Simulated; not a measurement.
**Collinear magnetic orders of NiO2**

Aim: find out whether NiO2 carries moments, and which collinear order costs least.

Method: PBEsol with U = 6 eV on Ni d; plane-wave spin-polarised DFT, collinear, PAW, self-consistent single point; PAW set soft_1.

### 1. Starting point

It takes space group C2/m (No. 12, monoclinic). The conventional cell has a = 4.875 Å, b = 2.814 Å, c = 4.802 Å, α = 90.00°, β = 109.55°, γ = 90.00°. Ni has 6 O at 1.92 to 1.95 Å nearest. O has 3 Ni at 1.92 to 1.95 Å nearest. Farther neighbours and most contacts between anions are not listed.

As a file:

```cif
data_structure
_symmetry_space_group_name_H-M 'C2/m'
_symmetry_Int_Tables_number 12
_cell_length_a 4.8754
_cell_length_b 2.8141
_cell_length_c 4.8023
_cell_angle_alpha 90.000
_cell_angle_beta 109.554
_cell_angle_gamma 90.000
_cell_volume 62.09
loop_
_atom_site_label
_atom_site_type_symbol
_atom_site_symmetry_multiplicity
_atom_site_Wyckoff_symbol
_atom_site_fract_x
_atom_site_fract_y
_atom_site_fract_z
_atom_site_occupancy
Ni1 Ni 2 a 0.00000 0.00000 0.00000 1
O1 O 4 i 0.73800 0.00000 0.23100 1
```

### 2. Run 1 (ferro +)

The first start has every moment pointing the same way.

input.yaml

```yaml
crystal:
  lattice:
    - [2.4377, -1.40705, 0.0]
    - [2.4377, 1.40705, 0.0]
    - [-1.6073222799, 0.0, 4.5253057372]
  atoms:
    - { symbol: Ni, position: [0.0, 0.0, 0.0], spin: 2.0 }
    - { symbol: O, position: [0.738, 0.738, 0.231] }
    - { symbol: O, position: [0.262, 0.262, 0.769] }
magnetization:
  spin_polarized: true
kpoints:
  mp_grid: { grid: [12, 12, 6] }
hamiltonian:
  xc: pbesol
  hubbard:
    sites: [{ species: Ni, l: d, u_eff: 6.0 }]
    projectors: ortho-atomic
  pseudopotentials: { kind: paw, paw: { folder: soft_1 }, xc_functional: pbe }
scf:
  occupations: { method: fermi_dirac, width: 0.05 }
checkpoint:
  write: ground.run
  compress: false
  write_wavefunctions: false
  write_every: 100000
```

Launch:

```
$ dft run input.yaml --threads 4 --pin off --max-ram 8192MiB --backend cpu --events-out ev --progress --plain --runs-dir out
```

Numbers of over 12 decimals in the logs are rounded to 6 here.

Log:

```text
Engine: dft, x86_64-unknown-linux-gnu
Pseudopotentials: kind: paw
Pseudopotential: Ni, paw, valence charge 18, recommended cutoff 420 eV (normal), soft_1/Ni.paw
Pseudopotential: O, paw, valence charge 6, recommended cutoff 420 eV (normal), soft_1/O.paw
Functional definition: PBEsol
  exchange = pbesol_x
  correlation = pbesol_c
Crystal: 3 atoms, lattice volume = 31.043 Å³
Basis set: ecut = 420 eV, 613 PW (Γ)
Bands: 20, of which v1, the nominal top of the filled ones, is band 15 counted from 1 (14 counted from 0)
Symmetry: 4 space group operations
Space group: C2/m (ITA 12), of the structure as read, at distance tolerance 3.1e-5 Å
Magnetic group: BNS 12.58 (UNI 65), of the structure as read, at distance tolerance 3.1e-5 Å
k-points: 242 of 864
Non-local potential: Ni, projectors of the file, l = 0: 3, l = 1: 2, l = 2: 3, l = 3: 1
Non-local potential: O, projectors of the file, l = 0: 2, l = 1: 2, l = 2: 1
PAW form: soft (Blöchl's): semilocal exchange-correlation on the pseudo side does not see the compensation charge
PAW frozen core: Ni, regenerated for the run's functional, and the local potential with it (the file was generated under x = pbe(κ = 0.804, μ = 0.219515), c = pbe(β = 0.066725))
PAW frozen core: O, regenerated for the run's functional, and the local potential with it (the file was generated under x = pbe(κ = 0.804, μ = 0.219515), c = pbe(β = 0.066725))
PAW one-centre angular grid: Ni, 590 points (default); XC on 64 Gauss nodes
PAW one-centre angular grid: O, 110 points (default); XC on 64 Gauss nodes
Initial density: superposition of atomic densities (chi_scale 0.1, normalization cell, long waves kept (reshape's long-wave potential 0.20 eV rms))
Starting moments: Σ|m| = 2 μB on 1 of 3 sites
Initial wavefunctions: pseudopotential atomic-orbital guess
Functional: x = pbesol(κ = 0.804, μ = 0.123457), c = pbesol(β = 0.046)
SCF iter   1: F=—  HF=-6925.681546 eV  |F-HF|=—  |Δ(HF+E_count)|=         —  Δρ=3.57e-1 (↑1.05e-1 ↓3.57e-1)  dr2=5.14e1  dr2_m=6.14e0  M=0.262 μB ∫|m|=0.315 μB  β_m=0.30  ethr=3.10e-3  ⟨swp⟩=5.3  Hψ=41532  notcnv=0
preconditioner: auto → none  [metal: Δε(μ)=0.002 eV  Ē_g=15.516 eV  σ=0.050 eV  W_gap=0.01  n_scr=8 (ndim 8)  ℏωp=31.3 eV  f_vac=0.065  D(μ)=2.01/eV (n_scr^D=22)  sad-step TF]
SCF iter   2: F=—  HF=-6919.741437 eV  |F-HF|=—  |Δ(HF+E_count)|=    5.94e0  Δρ=1.14e-1 (↑1.14e-1 ↓6.44e-2)  dr2=1.52e0  dr2_m=1.47e0  M=0.177 μB ∫|m|=0.987 μB  β_m=0.30  ethr=3.10e-3  ⟨swp⟩=3.8  Hψ=28609  notcnv=0
SCF iter   3: F=—  HF=-6919.666411 eV  |F-HF|=—  |Δ(HF+E_count)|=   7.50e-2  Δρ=8.00e-2 (↑8.00e-2 ↓5.64e-2)  dr2=4.27e-1  dr2_m=1.02e0  M=0.018 μB ∫|m|=0.985 μB  β_m=0.30  ethr=3.10e-3  ⟨swp⟩=2.9  Hψ=22098  notcnv=0  defer=230
SCF iter   4: F=—  HF=-6920.003767 eV  |F-HF|=—  |Δ(HF+E_count)|=   3.37e-1  Δρ=5.27e-2 (↑5.27e-2 ↓3.89e-2)  dr2=1.21e-1  dr2_m=5.35e-1  M=0.002 μB ∫|m|=0.979 μB  β_m=0.30  ethr=1.42e-3  ⟨swp⟩=3.0  Hψ=21645  notcnv=0  defer=234
SCF iter   5: F=—  HF=-6920.282376 eV  |F-HF|=—  |Δ(HF+E_count)|=   2.79e-1  Δρ=4.13e-2 (↑4.13e-2 ↓2.44e-2)  dr2=1.09e-1  dr2_m=2.84e-1  M=0.000 μB ∫|m|=0.966 μB  β_m=0.30  ethr=4.05e-4  ⟨swp⟩=2.6  Hψ=19447  notcnv=0  defer=244
SCF iter   6: F=—  HF=-6920.411311 eV  |F-HF|=—  |Δ(HF+E_count)|=   1.29e-1  Δρ=2.99e-2 (↑1.76e-2 ↓2.99e-2)  dr2=8.03e-2  dr2_m=1.47e-1  M=0.000 μB ∫|m|=0.950 μB  β_m=0.30  ethr=3.65e-4  ⟨swp⟩=3.1  Hψ=17621  notcnv=0  defer=245
Mixer restart at iter 6: flushing history
spin-set hold released at iteration 6 (site moments contracting): the magnetisation degrees of freedom join the quasi-Newton model from the next iteration; the mixer history was flushed
SCF iter   7: F=—  HF=-6920.489309 eV  |F-HF|=—  |Δ(HF+E_count)|=   7.80e-2  Δρ=3.38e-2 (↑3.38e-2 ↓1.26e-2)  dr2=3.38e-1  dr2_m=8.67e-2  M=0.000 μB ∫|m|=0.938 μB  β_m=0.33  ethr=2.68e-4  ⟨swp⟩=3.2  Hψ=19299  notcnv=0  defer=243
SCF iter   8: F=—  HF=-6920.536647 eV  |F-HF|=—  |Δ(HF+E_count)|=   4.73e-2  Δρ=3.34e-2 (↑1.46e-2 ↓3.34e-2)  dr2=4.66e-1  dr2_m=4.73e-2  M=0.000 μB ∫|m|=0.921 μB  β_m=0.09  ethr=2.68e-4  ⟨swp⟩=3.1  Hψ=20890  notcnv=0  defer=243
SCF iter   9: F=—  HF=-6920.504695 eV  |F-HF|=—  |Δ(HF+E_count)|=   3.20e-2  Δρ=9.98e-3 (↑8.65e-3 ↓9.98e-3)  dr2=4.69e-4  dr2_m=2.45e-2  M=0.000 μB ∫|m|=0.920 μB  β_m=0.29  ethr=2.68e-4  ⟨swp⟩=3.3  Hψ=18945  notcnv=0  defer=223
[...]
SCF 1 converged in 25 iterations: F = -6920.527166 eV  dr2 = 1.14e-9
  greatest PAW one-centre occupation: 1.000 electrons in one spin orbital (limit 2), on the Ni atom at site 0 (counted from 0), in its partial waves of l = 1
Symmetry: 1 space group operations
k-points: 436 of 864 (time reversal used)
[...]
preconditioner: auto → none  [metal: Δε(μ)=0.003 eV  Ē_g=15.520 eV  σ=0.050 eV  W_gap=0.01  n_scr=8 (ndim 8)  ℏωp=31.3 eV  f_vac=0.065  D(μ)=1.98/eV (n_scr^D=22)  sad-step TF]
[...]
SCF iter  10: F=—  HF=-6920.521616 eV  |F-HF|=—  |Δ(HF+E_count)|=   5.82e-5  Δρ=2.04e-3 (↑9.95e-4 ↓2.04e-3)  dr2=3.12e-4  dr2_m=6.53e-4  M=0.000 μB ∫|m|=0.886 μB  β_m=0.34  ethr=4.48e-6  ⟨swp⟩=1.0  Hψ=18022  notcnv=0  defer=416
SCF iter  11: F=—  HF=-6920.522207 eV  |F-HF|=—  |Δ(HF+E_count)|=   5.91e-4  Δρ=1.60e-3 (↑1.38e-3 ↓1.60e-3)  dr2=3.66e-4  dr2_m=5.68e-4  M=0.000 μB ∫|m|=0.858 μB  β_m=0.67  ethr=1.04e-6  ⟨swp⟩=1.6  Hψ=19735  notcnv=0  defer=416
SCF iter  12: F=—  HF=-6920.523263 eV  |F-HF|=—  |Δ(HF+E_count)|=   1.06e-3  Δρ=1.71e-3 (↑1.71e-3 ↓1.64e-3)  dr2=2.01e-3  dr2_m=4.48e-4  M=0.000 μB ∫|m|=0.811 μB  β_m=0.22  ethr=1.04e-6  ⟨swp⟩=2.1  Hψ=26755  notcnv=0  defer=415
SCF iter  13: F=—  HF=-6920.523709 eV  |F-HF|=—  |Δ(HF+E_count)|=   4.46e-4  Δρ=1.08e-3 (↑1.08e-3 ↓1.06e-3)  dr2=1.94e-4  dr2_m=2.93e-4  M=0.000 μB ∫|m|=0.771 μB  β_m=0.26  ethr=1.04e-6  ⟨swp⟩=2.3  Hψ=25062  notcnv=0  defer=415
SCF iter  14: F=—  HF=-6920.524803 eV  |F-HF|=—  |Δ(HF+E_count)|=   1.09e-3  Δρ=7.75e-4 (↑7.75e-4 ↓6.98e-4)  dr2=1.03e-5  dr2_m=1.52e-4  M=0.000 μB ∫|m|=0.684 μB  β_m=0.54  ethr=6.46e-7  ⟨swp⟩=2.0  Hψ=31609  notcnv=0  defer=415
SCF iter  15: F=—  HF=-6920.525900 eV  |F-HF|=—  |Δ(HF+E_count)|=   1.10e-3  Δρ=5.86e-4 (↑5.86e-4 ↓3.51e-4)  dr2=2.68e-5  dr2_m=5.87e-5  M=0.000 μB ∫|m|=0.550 μB  β_m=0.90  ethr=3.42e-8  ⟨swp⟩=3.1  Hψ=42047  notcnv=0  defer=379
SCF iter  16: F=—  HF=-6920.526505 eV  |F-HF|=—  |Δ(HF+E_count)|=   6.05e-4  Δρ=4.98e-4 (↑4.98e-4 ↓2.42e-4)  dr2=5.67e-5  dr2_m=2.87e-5  M=0.000 μB ∫|m|=0.427 μB  β_m=0.64  ethr=3.42e-8  ⟨swp⟩=3.1  Hψ=41382  notcnv=0  defer=332
SCF iter  17: F=—  HF=-6920.526944 eV  |F-HF|=—  |Δ(HF+E_count)|=   4.39e-4  Δρ=2.13e-4 (↑2.13e-4 ↓1.76e-4)  dr2=2.71e-6  dr2_m=9.86e-6  M=0.000 μB ∫|m|=0.265 μB  β_m=0.96  ethr=3.42e-8  ⟨swp⟩=3.2  Hψ=42964  notcnv=0  defer=311
SCF iter  18: F=—  HF=-6920.527141 eV  |F-HF|=—  |Δ(HF+E_count)|=   1.97e-4  Δρ=4.75e-4 (↑4.75e-4 ↓4.23e-4)  dr2=1.72e-4  dr2_m=2.34e-6  M=0.000 μB ∫|m|=0.120 μB  β_m=0.37  ethr=9.04e-9  ⟨swp⟩=4.1  Hψ=49124  notcnv=0  defer=278  recentre
SCF iter  19: F=—  HF=-6920.527117 eV  |F-HF|=—  |Δ(HF+E_count)|=   2.47e-5  Δρ=1.48e-4 (↑1.39e-4 ↓1.48e-4)  dr2=6.49e-6  dr2_m=3.91e-6  M=0.000 μB ∫|m|=0.134 μB  β_m=0.68  ethr=9.04e-9  ⟨swp⟩=3.0  Hψ=36476  notcnv=0  defer=201
an SCF from ferromagnetic starting moments (2.00, 0.00, 0.00 Bohr magnetons, atom by atom) was given up at its iteration 19, 0.05 meV above the state that the run had reached, since its moments had collapsed: that state stands; the SCF set out from the atoms and, under a Hubbard term, can stand on another filling of the shells than the run's state, so that by this SCF it is not known whether that order lies lower
WARN: the starting moments were not kept: the SCF closed with an absolute magnetisation of 8.7e-5 μB, where they sum to 2 μB in size (1 site). That is at most 0.1 of that sum. Measured as dr2_m measures the in/out step, that magnetisation stands 6.8e-9 eV from none, at or under the dr2_threshold of 1.0e-7 eV: it is no larger than a step whose dr2_m would equal this threshold. The system may hold no moment; this SCF s [...]
SCF converged after 25 iterations
Magnetization: -0.0000 μB (15.0000 up, 15.0000 down)
Absolute magnetization: 0.0001 μB (∫|ρ↑−ρ↓|, with the PAW one-centre terms)
Spin contamination: 0.0000 ħ² per cell (⟨S²⟩ above its minimum at these occupations)
Per-site moments (μB) at R_I (Å): [(-4.146978586143859e-5, 0.792939), (1.9235388369570283e-5, 0.792939), (1.9235388369520355e-5, 0.792939)]
Free energy (F): -6920.527166 eV
Harris-Foulkes:  -6920.527166 eV  (|F-HF|=8.62e-10)
Internal energy: -6920.527166 eV  (E = F + TS)
E sigma→0 (E₀):  -6920.527166 eV
Entropy (-TS):   -0.000001 eV (-0.000 meV/atom)
Fermi energy:    7.236451 eV
--- Per-component energies (eV) ---
  E_band       = -510.042605
  E_kinetic    = 663.049780
  E_local      = -5011.538243  (includes V_loc(G=0)·N_el)
  E_nonlocal   = -13.250572
  E_hartree    = 2429.088616
  E_xc         = -250.490937
  E_vxc        = -322.673454  (∫ρ·V_xc dr)
  E_hubbard    = 2.959617  (on-site DFT+U / exact-exchange correction)
  E_vhub       = -19.270399  (the Hubbard potential's part of the band-sum identity)
  E_paw        = -1925.045668  (= ΣΔE_a)
  E_vpaw       = -664.541727  (= ΣTr[D̂ρ^β])
  E_aug_tail   = 0.002393  (compensation charges beyond the density's cutoff)
  E_ewald      = -2815.570016
  E_core_change = 0.267865  (= ΣΔE_core)
  E_smearing   = -0.000001  (= −TS)
  E_closure    = 0.000000  (closes the sum)
  Σ components = -6920.527166   (vs F -6920.527166, Δ=0.00e0)
Occupation matrices written to <dir>
```

Wall time 13 s (4 threads of AMD EPYC 9R45, shared host); peak memory 0.87 GiB; 47 s of CPU time.

The site moment vanishes on all atoms.

The run ends non-magnetic by the rule used here (no moment over 0.15 μB; the largest is 0.000).

### 3. Run 2 (antiferro q=(0,1/2,1/2) +−)

Wavevectors q are in fractions of the reciprocal vectors of the first cell as typed.

Opposed moments come next.

This order needs a doubled cell of 6 atoms.

input.yaml, the sections that differ from step 2:

```yaml
crystal:
  lattice:
    - [2.4377, -1.40705, 0.0]
    - [4.8754, 2.8141, 0.0]
    - [0.8303777201, 1.40705, 4.5253057372]
  atoms:
    - { symbol: Ni, position: [0.0, 0.0, 0.0], spin: 2.0 }
    - { symbol: Ni, position: [0.0, 0.5, 0.0], spin: -2.0 }
    - { symbol: O, position: [0.738, 0.2535, 0.231] }
    - { symbol: O, position: [0.738, 0.7535, 0.231] }
    - { symbol: O, position: [0.262, 0.7465, 0.769] }
    - { symbol: O, position: [0.262, 0.2465, 0.769] }
kpoints:
  mp_grid: { grid: [11, 6, 6] }
output:
  write_density: true
  write_potential: true
  elf: true
  volumetric_format: npy
# magnetization, hamiltonian, scf, checkpoint: as in step 2
```

Log:

```text
[...]
Crystal: 6 atoms, lattice volume = 62.087 Å³
Basis set: ecut = 420 eV, 1217 PW (Γ)
Bands: 39, of which v1, the nominal top of the filled ones, is band 30 counted from 1 (29 counted from 0)
Symmetry: 2 space group operations
[...]
k-points: 200 of 396
[...]
Starting moments: Σ|m| = 4 μB on 2 of 6 sites
Starting magnetic order: antiferromagnet; a translation exchanges its spin sublattices: spin-degenerate at every k-point
[...]
SCF iter   1: F=—  HF=-13851.389995 eV  |F-HF|=—  |Δ(HF+E_count)|=         —  Δρ=2.62e-1 (↑2.62e-1 ↓2.62e-1)  dr2=1.02e2  dr2_m=1.21e1  M=0.000 μB ∫|m|=0.630 μB  β_m=0.30  ethr=3.10e-3  ⟨swp⟩=6.0  Hψ=29843  notcnv=0  defer=16
[...]
spin=Collinear: Kerker preconditioning applied to the charge; magnetization (m = ρ↑ − ρ↓) channel mixes plain (no charge-response kernel on spin).
SCF iter   2: F=—  HF=-13839.664081 eV  |F-HF|=—  |Δ(HF+E_count)|=    1.17e1  Δρ=8.43e-2 (↑8.43e-2 ↓8.43e-2)  dr2=3.12e0  dr2_m=2.02e0  M=0.000 μB ∫|m|=1.853 μB  β_m=0.30  ethr=3.10e-3  ⟨swp⟩=4.0  Hψ=22690  notcnv=0  defer=200
[...]
SCF iter  24: F=-13841.054341 eV  HF=-13841.054341 eV  |F-HF|=1.64e-11  |Δ(HF+E_count)|=   1.60e-9  Δρ=3.65e-7 (↑3.65e-7 ↓3.65e-7)  dr2=1.27e-10  dr2_m=2.68e-11  M=0.000 μB ∫|m|=0.000 μB  ethr=1.00e-12  ⟨swp⟩=2.0  Hψ=21818  notcnv=0
SCF 1 converged in 24 iterations: F = -13841.054341 eV  dr2 = 1.27e-10
[...]
[... 1 set-up line as in the run before ...]
k-points: 200 of 396 (time reversal used)
SCF iter   1: F=—  HF=-13851.365296 eV  |F-HF|=—  |Δ(HF+E_count)|=         —  Δρ=2.63e-1 (↑2.63e-1 ↓2.63e-1)  dr2=1.02e2  dr2_m=1.23e1  M=0.000 μB ∫|m|=0.613 μB  β_m=0.30  ethr=3.10e-3  ⟨swp⟩=6.1  Hψ=59813  notcnv=0  defer=25
[...]
SCF iter  16: F=—  HF=-13841.054173 eV  |F-HF|=—  |Δ(HF+E_count)|=   1.54e-4  Δρ=2.12e-4 (↑1.91e-4 ↓2.12e-4)  dr2=3.88e-5  dr2_m=1.27e-5  M=-0.000 μB ∫|m|=0.033 μB  β_m=0.85  ethr=1.64e-6  ⟨swp⟩=2.1  Hψ=22715  notcnv=0  defer=584
an SCF from antiferromagnetic starting moments (2.00, -2.00, 0.00, 0.00, 0.00, 0.00 Bohr magnetons, atom by atom) was given up at its iteration 16, 0.17 meV above the state that the run had reached, since its moments had collapsed: that state stands
[...]
SCF converged after 24 iterations
Magnetization: 0.0000 μB (30.0000 up, 30.0000 down)
Absolute magnetization: 0.0000 μB (∫|ρ↑−ρ↓|, with the PAW one-centre terms)
[...]
Per-site moments (μB) at R_I (Å): [(2.6917311489711626e-6, 0.792939), (-2.691731148971163e-6, 0.792939), (3.446821732243406e-6, 0.792939), (-3.4468217322434066e-6, 0.792939), (3.4468217320496296e-6, 0.792939), (-3.4468217320496296e-6, 0.792939)]
Free energy (F): -13841.054341 eV
[...]
Internal energy: -13841.054339 eV  (E = F + TS)
E sigma→0 (E₀):  -13841.054340 eV
Entropy (-TS):   -0.000002 eV (-0.000 meV/atom)
Fermi energy:    7.238953 eV
[...]
--- Band table (eV; the first three rows and the last of 400) ---
  k-point 0 ↑: bands = [... 26 lower, 5.3994, 6.2617, 6.3287, 6.6550, 8.7479, 8.8616, 8.9059, 8.9991, ... 5 higher]
  k-point 1 ↑: bands = [... 26 lower, 5.3253, 6.2337, 6.3073, 6.4219, 8.6416, 8.8658, 8.8736, 9.0170, ... 5 higher]
  k-point 2 ↑: bands = [... 26 lower, 5.1563, 5.9839, 6.1784, 6.2660, 8.4303, 8.7860, 8.8970, 9.0521, ... 5 higher]
  k-point 199 ↓: bands = [... 26 lower, 5.0838, 5.1146, 5.2950, 5.5756, 8.1874, 8.3728, 8.6909, 8.8555, ... 5 higher]
Occupation matrices written to <dir>
```

It took 24 s on 4 threads; peak memory 1.3 GiB.

The site moment vanishes on all atoms.

The run ends non-magnetic by the rule used here (no moment over 0.15 μB; the largest is 0.000).

### 4. Run 3 (antiferro q=(1/2,1/2,1/2) +−)

A self-consistent run from these starting moments shows which magnetic state they lead to.

The cell is doubled to 6 atoms to hold this order.

This run holds the same structure in another cell (a 2.815 → 5.629 Å, b 5.629 → 4.875 Å, α 72.8 → 80.1°, β 89.8 → 72.8°, γ 60.0 → 30.0°).

input.yaml, the sections that differ from step 3:

```yaml
crystal:
  lattice:
    - [4.8754, -2.8141, 0.0]
    - [4.8754, 0.0, 0.0]
    - [0.8303777201, -1.40705, 4.5253057372]
  atoms:
    - { symbol: Ni, position: [0.0, 0.0, 0.0], spin: 2.0 }
    - { symbol: Ni, position: [0.5, 0.0, 0.0], spin: -2.0 }
    - { symbol: O, position: [0.8845, 0.738, 0.231] }
    - { symbol: O, position: [0.3845, 0.738, 0.231] }
    - { symbol: O, position: [0.6155, 0.262, 0.769] }
    - { symbol: O, position: [0.1155, 0.262, 0.769] }
kpoints:
  mp_grid: { grid: [11, 11, 11] }
# magnetization, hamiltonian, scf, checkpoint: as in step 3
# output: removed
```

Log:

```text
[...]
k-point 0 ↑: bands = [... 26 lower, 5.1664, 6.2617, 6.3287, 6.6550, 8.2448, 8.8510, 8.8616, 8.9991, ... 5 higher]
  k-point 1 ↑: bands = [... 26 lower, 5.1987, 6.2526, 6.3218, 6.5800, 8.2810, 8.8643, 8.8654, 9.0048, ... 5 higher]
  k-point 2 ↑: bands = [... 26 lower, 5.2739, 6.2290, 6.3034, 6.3835, 8.3786, 8.8755, 8.8998, 9.0200, ... 5 higher]
  k-point 365 ↓: bands = [... 26 lower, 5.9073, 6.0401, 6.0432, 6.4632, 7.9106, 8.2235, 8.8282, 8.8590, ... 5 higher]
Occupation matrices written to <dir>
[key lines of the parts left out:]
SCF converged after 23 iterations
Magnetization: 0.0000 μB (30.0000 up, 30.0000 down)
Free energy (F): -13841.054339 eV
Fermi energy:    7.237629 eV
```

It took 56 s on 4 threads; peak memory 2.7 GiB.

The site moment vanishes on all atoms.

The run ends non-magnetic by the rule used here (no moment over 0.15 μB; the largest is 0.000).

### 5. Run 4 (antiferro q=(1/2,1/2,0) +−)

A self-consistent run from these starting moments shows which magnetic state they lead to.

The cell is doubled to 6 atoms to hold this order.

This run holds the same structure in another cell (α 80.1 → 109.6°, β 72.8 → 106.9°).

input.yaml, the sections that differ from step 4:

```yaml
crystal:
  lattice:
    - [4.8754, -2.8141, 0.0]
    - [4.8754, 0.0, 0.0]
    - [-1.6073222799, 0.0, 4.5253057372]
  atoms:
    - { symbol: Ni, position: [0.0, 0.0, 0.0], spin: 2.0 }
    - { symbol: Ni, position: [0.5, 0.0, 0.0], spin: -2.0 }
    - { symbol: O, position: [0.0, 0.738, 0.231] }
    - { symbol: O, position: [0.5, 0.738, 0.231] }
    - { symbol: O, position: [0.0, 0.262, 0.769] }
    - { symbol: O, position: [0.5, 0.262, 0.769] }
kpoints:
  mp_grid: { grid: [6, 12, 6] }
# magnetization, hamiltonian, scf, checkpoint: as in step 4
```

Log:

```text
[...]
Crystal: 6 atoms, lattice volume = 62.087 Å³
Basis set: ecut = 420 eV, 1217 PW (Γ), FFT grids on a1−a2, a2, a3
Bands: 39, of which v1, the nominal top of the filled ones, is band 30 counted from 1 (29 counted from 0)
[... 1 set-up line as in the run before ...]
[...]
k-points: 134 of 432
[...]
Starting moments: Σ|m| = 4 μB on 2 of 6 sites
[...]
k-point 0 ↑: bands = [... 26 lower, 5.4416, 6.2617, 6.3287, 6.6550, 8.7074, 8.8616, 8.9991, 9.0149, ... 5 higher]
  k-point 1 ↑: bands = [... 26 lower, 5.3881, 6.2336, 6.3073, 6.4219, 8.5904, 8.8736, 8.9748, 9.0170, ... 5 higher]
  k-point 2 ↑: bands = [... 26 lower, 5.2610, 5.9839, 6.1783, 6.2660, 8.3592, 8.8928, 8.8970, 9.0521, ... 5 higher]
  k-point 133 ↓: bands = [... 26 lower, 5.9011, 5.9012, 6.3688, 6.3688, 7.7076, 7.7076, 8.9067, 8.9067, ... 5 higher]
Occupation matrices written to <dir>
[key lines of the parts left out:]
SCF converged after 23 iterations
Magnetization: 0.0000 μB (30.0000 up, 30.0000 down)
Free energy (F): -13841.054318 eV
Fermi energy:    7.236433 eV
```

Run time: 20 s. Hardware: 4 threads; peak memory 1.1 GiB.

The run ends non-magnetic by the rule used here (no moment over 0.15 μB; the largest is 0.000).

### 6. Outcome

```json
{
 "lowest state found": "non-magnetic",
 "starts that kept a moment": "0 of 4"
}
```

**Reading.** None of the 4 starts keeps a moment, so these runs find no magnetism at this level; orders in larger cells may still exist. The runs' energies spread over 0.0038 meV an atom.

To bear in mind: The k meshes of the cells are not all equivalent, which blurs small differences. Only 1 distinct collinear end states were compared; further patterns, canted and longer-period orders are not in the ranking. The cell is a database entry; whether it is the phase that this substance takes at low temperature was not checked, so the results belong to this structure alone.

[Logs and program files are shortened in this print: banners, set-up blocks, solver, clock and traceback lines can be left out without a mark of their own.]

[Logs are printed without paths, hosts, clocks, repeated set-up lines and the standing remarks that a program may print on its own settings, such as how far it seeks lower states.]

[Hosts, paths, dates, database ids (printed as entryN), source tags and the programs' standing remarks are cut or masked in the printed files.]

[Where a cell is said to come from a database of computed structures, the database is the Materials Project.]
